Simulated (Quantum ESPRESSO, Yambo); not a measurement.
# TlBr (Pm-3m): G0W0 with Yambo, start to end, part 2 of 3

Wanted: ground state, empty states, screening and self-energy for TlBr (Pm-3m).

Quantum ESPRESSO 7.5 and Yambo 5.3.0; PBE and many-body steps on it, plane waves. Known limits of the many-body steps: not at the basis limit; no spin-orbit coupling; coarse k mesh.

So far. Step 2 (Ground state): The gap is direct, at (0.000, 0.000, -0.500). Step 3 (Bands along the symmetry lines): The gap is 1.864 eV, as in the run before at this level.

### Step 4. Empty states on the mesh, 4×4×4 mesh, 423 bands

Level of this step: DFT, PBE, plane waves, norm-conserving pseudopotentials (Quantum ESPRESSO).

The sums over transitions need many empty states on a uniform mesh; this step solves for them.

pw.in reads:

```
&control
  calculation = 'nscf'
  prefix = 'x'
  outdir = 'o'
  pseudo_dir = 'pseudo'
/
&system
  ibrav = 0
  nat = 2
  ntyp = 2
  ecutwfc = 76.0
  nbnd = 423
  force_symmorphic = .true.
/
&electrons
  conv_thr = 1e-9
  electron_maxstep = 80
  diago_full_acc = .true.
  diago_thr_init = 5e-6
/
ATOMIC_SPECIES
  Tl 204.38 Tl.upf
  Br 79.904 Br.upf
CELL_PARAMETERS angstrom
  3.9800000000 0.0000000000 0.0000000000
  0.0000000000 3.9800000000 0.0000000000
  0.0000000000 0.0000000000 3.9800000000
ATOMIC_POSITIONS crystal
  Tl 0.0000000000 0.0000000000 0.0000000000
  Br 0.5000000000 0.5000000000 0.5000000000
K_POINTS automatic
  4 4 4 0 0 0
```

Started as:

```console
OMP_NUM_THREADS=1 mpirun -n 8 pw.x -nk 4 -in pw.in > pw.out
```

The log of the run:

```text
[banner, memory and clock lines left out]
Program PWSCF v.7.5 starts

     Atomic positions and unit cell read from directory:
     o/x.save/

     Message from routine setup:
     using ibrav=0 with symmetry is DISCOURAGED, use correct ibrav instead

     bravais-lattice index     =            0
     lattice parameter (alat)  =       7.5211  a.u.
     unit-cell volume          =     425.4473 (a.u.)^3
     number of atoms/cell      =            2
     number of atomic types    =            2
     number of electrons       =        38.00
     number of Kohn-Sham states=          423
     kinetic-energy cutoff     =      76.0000  Ry
     charge density cutoff     =     304.0000  Ry
     Exchange-correlation= PBE
                           (   1   4   3   4   0   0   0)

     celldm(1)=   7.521110  celldm(2)=   0.000000  celldm(3)=   0.000000
     celldm(4)=   0.000000  celldm(5)=   0.000000  celldm(6)=   0.000000

     crystal axes: (cart. coord. in units of alat)
               a(1) = (   1.000000   0.000000   0.000000 )
               a(2) = (   0.000000   1.000000   0.000000 )
               a(3) = (   0.000000   0.000000   1.000000 )

     reciprocal axes: (cart. coord. in units 2 pi/alat)
               b(1) = (  1.000000  0.000000  0.000000 )
               b(2) = (  0.000000  1.000000  0.000000 )
               b(3) = (  0.000000  0.000000  1.000000 )
     Pseudo is Norm-conserving + core correction, Zval = 21.0
     Generated using ONCVPSP code by D. R. Hamann
     Using radial grid of 2026 points,  7 beta functions with:
     Pseudo is Norm-conserving + core correction, Zval = 17.0
     Generated using ONCVPSP code by D. R. Hamann
     Using radial grid of 1098 points,  6 beta functions with:
     Tl               21.00   204.38000     Tl( 1.00)
     Br               17.00    79.90400     Br( 1.00)

     48 Sym. Ops., with inversion, found

   Cartesian axes

     site n.     atom                  positions (alat units)
         1        Tl     tau(   1) = (   0.0000000   0.0000000   0.0000000  )
         2        Br     tau(   2) = (   0.5000000   0.5000000   0.5000000  )

     number of k points=    10
                       cart. coord. in units 2pi/alat
        k(    1) = (   0.0000000   0.0000000   0.0000000), wk =   0.0312500
        k(    2) = (   0.0000000   0.0000000   0.2500000), wk =   0.1875000
        k(    3) = (   0.0000000   0.0000000  -0.5000000), wk =   0.0937500
[...]
k(    9) = (   0.2500000  -0.5000000  -0.5000000), wk =   0.1875000
        k(   10) = (  -0.5000000  -0.5000000  -0.5000000), wk =   0.0312500

     Dense  grid:    38089 G-vectors     FFT dimensions: (  45,  45,  45)

     The potential is recalculated from file :
     o/x.save/charge-density

     Starting wfcs are   22 randomized atomic wfcs +  401 random wfcs

     Band Structure Calculation

     End of band structure calculation

          k = 0.0000 0.0000 0.0000 (  4729 PWs)   bands (ev):

  -117.9295 -63.0349 -63.0349 -63.0349 -51.9404 -51.9404 -51.9404 -51.9401
   -51.9401  -6.2062  -2.5775  -2.5775  -2.4015  -2.4015  -2.4015   2.8811
     6.2297   6.2297   6.2297  14.5495  14.5495  14.7602  14.7602  14.7602
[...]
[... 41 further rows ...]
[...]
194.4495 194.4495 196.2105 198.4047 198.4047 198.5063 198.5063

          k = 0.0000 0.0000 0.2500 (  4757 PWs)   bands (ev):

[...]
[... 41 further rows ...]
[...]
195.1776 195.1943 195.7595 195.7595 196.1369 196.2279 196.5776

          k = 0.0000 0.0000-0.5000 (  4748 PWs)   bands (ev):

[...]
55.0355  55.1571  55.4642  56.1786  57.0943  57.7847  57.7847  59.0176
     [... 41 further rows ...]
   193.3778 193.5840 194.0394 194.0394 194.0835 194.0835 195.1928 198.3277
   198.3277 198.4755 198.4755 198.5277 198.8349 198.9531 200.5303

          k = 0.0000 0.2500 0.2500 (  4741 PWs)   bands (ev):

     [... further k-points ...]

     highest occupied, lowest unoccupied level (ev):     7.5293    9.3938

     XML data file, pseudopotentials, collected wavefunctions
```

Run time: 58 s. Hardware: 8 MPI ranks of Arm Neoverse V2, shared host; peak memory 1.2 GiB; 7.7 min of CPU time.

This step gave:

- gap: 1.864 eV
- k of the valence top: 0, 0, -0.5
- k of the conduction bottom: 0, 0, -0.5
- least direct gap: 1.864 eV
- k points computed: 10
- lowest point of the top converged band, above the valence top: 189.0483 eV

On this mesh the gap is 1.864 eV.

### Step 5. Conversion and set-up

This step: Yambo 5.3.0; conversion and set-up on PBE, plane waves, norm-conserving pseudopotentials.

The states are converted to the many-body program's format and the q mesh is built.

Started as:

```console
(cd o/x.save; p2y > p2y.log; mv SAVE ../..); yambo > setup.log
```

The log of the run:

```text
 Yambo, version 5.3.0

 [02] CORE Variables Setup
 =========================

  [02.01] Unit cells
  ==================

  Cell kind             :  CUB
  Atoms in the cell     :  Tl  Br
  number of Tl atoms    :  1
  number of Br atoms    :  1

  List of atomic masses
  Mass of Tl    :  204.3800
  Mass of Br    :  79.90400

  List of atomic coordinates    : [cc]
  Tl1       :  0.000000  0.000000  0.000000  order 1
  Br1       :  3.760555  3.760555  3.760555  order 2

  Alat factors          :  7.521110  7.521110  7.521110 [a.u.]
  Direct lattice volume :  425.4473 [a.u.]
  Direct lattice vectors:  A[ 1 ]  A[ 2 ]  A[ 3 ]
   A[ 1 ]:  1.000000  0.000000  0.000000  [iru]
   7.521110  0.000000  0.000000  [cc]
   A[ 2 ]:  0.000000  1.000000  0.000000  [iru]
   0.000000  7.521110  0.000000  [cc]
   A[ 3 ]:  0.000000  0.000000  1.000000  [iru]
   0.000000  0.000000  7.521110  [cc]

  Recip. lattice volume :  0.583034 [a.u.]
  Recip. lattice vectors:  B[ 1 ]  B[ 2 ]  B[ 3 ]
   B[ 1 ]:  1.000000  0.000000  0.000000  [iku]
   0.835407  0.000000  0.000000  [cc]
   B[ 2 ]:  0.000000  1.000000  0.000000  [iku]
   0.000000  0.835407  0.000000  [cc]
   B[ 3 ]:  0.000000  0.000000  1.000000  [iku]
   0.000000  0.000000  0.835407  [cc]

  [02.02] Symmetries
  ==================

  Inversion symmetry    : yes
  Spatial inversion     : yes
  Inversion index       :  25
  K-space Time-reversal : no
  Magnetic symmetries   : no
  Group table correct   : yes
  Symmetries units      :  [cc]

   [S  1]:  1.000000  0.000000  0.000000  0.000000  1.000000  0.000000  0.000000  0.000000  1.000000
   [S  2]: -1.000000  0.000000  0.000000  0.000000 -1.000000  0.000000  0.000000  0.000000  1.000000
   [S  3]: -1.000000  0.000000  0.000000  0.000000  1.000000  0.000000  0.000000  0.000000 -1.000000
[...]
[... 36 further rows ...]
   [S 47]:  0.000000  1.000000  0.000000  0.000000  0.000000 -1.000000  1.000000  0.000000  0.000000
   [S 48]:  0.000000 -1.000000  0.000000  0.000000  0.000000  1.000000  1.000000  0.000000  0.000000

  [02.03] Reciprocal space
  ========================

  nG shells         :   366
  nG charge         :   38089
  nG WFs            :   6015
  nC WFs            :   4782
  G-vecs. in first 36 shells:  [ Number ]
     1    7   19   27   33   57   81   93  123
    147   171   179   203   251   257   305   341   365
    389   437   461   485   515   587   619   691   739
[...]
...
  Shell energy in first 36 shells:  [ mHa ]
[...]
6979.04      7327.99      7676.95      8374.85      8723.80      9072.76      9421.71      10119.6      10468.6
    11166.5      11515.4      11864.4      12213.3      12562.3      12911.2      13260.2      13958.1      14307.0
  ...

  [02.04] K-grid lattice
  ======================

  Compatible Grid is   : 3D
  Base K vectors       :  K_min[ 1 ]  K_min[ 2 ]  K_min[ 3 ]
[...]
BZ  K-points                                      :   64

  K/Q-points units:
  rlu = crystal or reduced units; cc = cartesian coordinates; iku = interal k-units

  K [ 1]         [rlu]:  0.000000  0.000000  0.000000
         WF components:   4729
  K [ 2]         [rlu]:  0.000000  0.000000  0.250000
         WF components:   4757
  K [ 3]         [rlu]:  0.000000  0.000000 -0.500000
         WF components:   4748
[...]
K [ 8]         [rlu]:  0.250000  0.250000 -0.500000
[...]
K [ 9]         [rlu]:  0.250000 -0.500000 -0.500000
         WF components:   4736
  K [10]         [rlu]: -0.500000 -0.500000 -0.500000
         WF components:   4776

  [02.05] Energies & Occupations
  ==============================

  [X] === General ===
  [X] Electronic Temperature                        :  0.000000  0.000000 [eV K]
  [X] Bosonic    Temperature                        :  0.000000  0.000000 [eV K]
  [X] Finite Temperature mode                       : no
  [X] El. density                                   :  0.60275E+24 [cm-3]
  [X] Fermi Level                                   :  7.529347 [eV]

  [X] === Gaps and Widths ===
  [X] Conduction Band Min                           :  1.864470 [eV]
  [X] Valence Band Max                              :  0.000000 [eV]
  [X] Filled Bands                                  :  19
  [X] Empty Bands                                   :    20   423
  [X] Direct Gap                                    :  1.864470 [eV]
  [X] Direct Gap localized at k                     :  3
  [X] Indirect Gap                                  :  1.864470 [eV]
  [X] Indirect Gap between kpts                     :  3  3
  [X] Last valence band width                       :  1.916832 [eV]
  [X] 1st conduction band width                     :  5.155642 [eV]

  E @ K [ 1]:  [eV]
  -125.4588  -70.5642  -70.5642  -70.5642  -59.4697  -59.4697  -59.4697  -59.4694
  -59.46942 -13.73551 -10.10680 -10.10680  -9.93090  -9.93090  -9.93090  -4.64828
  -1.299693 -1.299693 -1.299693  7.020112  7.020112  7.230828  7.230828  7.230828
[...]
occ @ K [ 1]
[...]
E @ K [ 2]:  [eV]
[...]
occ @ K [ 2]
[...]
E @ K [ 3]:  [eV]
[...]
occ @ K [ 3]
[...]
E @ K [ 8]:  [eV]
[...]
occ @ K [ 8]
[...]
E @ K [ 9]:  [eV]
[...]
occ @ K [ 9]
[...]
E @ K [10]:  [eV]
[...]
occ @ K [10]
[...]
0.000000  0.000000  0.000000  0.000000  0.000000  0.000000  0.000000  0.000000
   0.000000  0.000000  0.000000  0.000000  0.000000  0.000000  0.000000  0.000000

 [03] Transferred momenta grid and indexing
 ==========================================

 IBZ Q-points                                      :  10
 BZ  Q-points                                      :   64

 K/Q-points units:
 rlu = crystal or reduced units; cc = cartesian coordinates; iku = interal k-units

 Q [ 1]         [rlu]:  0.000000  0.000000  0.000000
 Q [ 2]         [rlu]:  0.000000  0.000000  0.250000
 Q [ 3]         [rlu]:  0.000000  0.000000 -0.500000
[...]
Q [ 8]         [rlu]:  0.250000  0.250000 -0.500000
 Q [ 9]         [rlu]:  0.250000 -0.500000 -0.500000
 Q [10]         [rlu]: -0.500000 -0.500000 -0.500000

  [03.01] X indexes
  =================

   [03.01.01] Sigma indexes
   ========================

 [06] Game Over & Game summary
```

Hardware: 1 MPI rank.

(Part 2 of 3 ends here.)

[Paths, hosts, dates, memory and timing lines, banners, echoed tables and standing remarks are left out of the program output.]

[Logs are printed without paths, hosts, clocks, repeated set-up lines and the standing remarks that a program may print on its own settings, such as how far it seeks lower states.]

[Runs of the session that timed out or met a known fault of the program may be left out.]

[Hosts, paths, dates, database ids (printed as entryN), source tags and the programs' standing remarks are cut or masked in the printed files.]
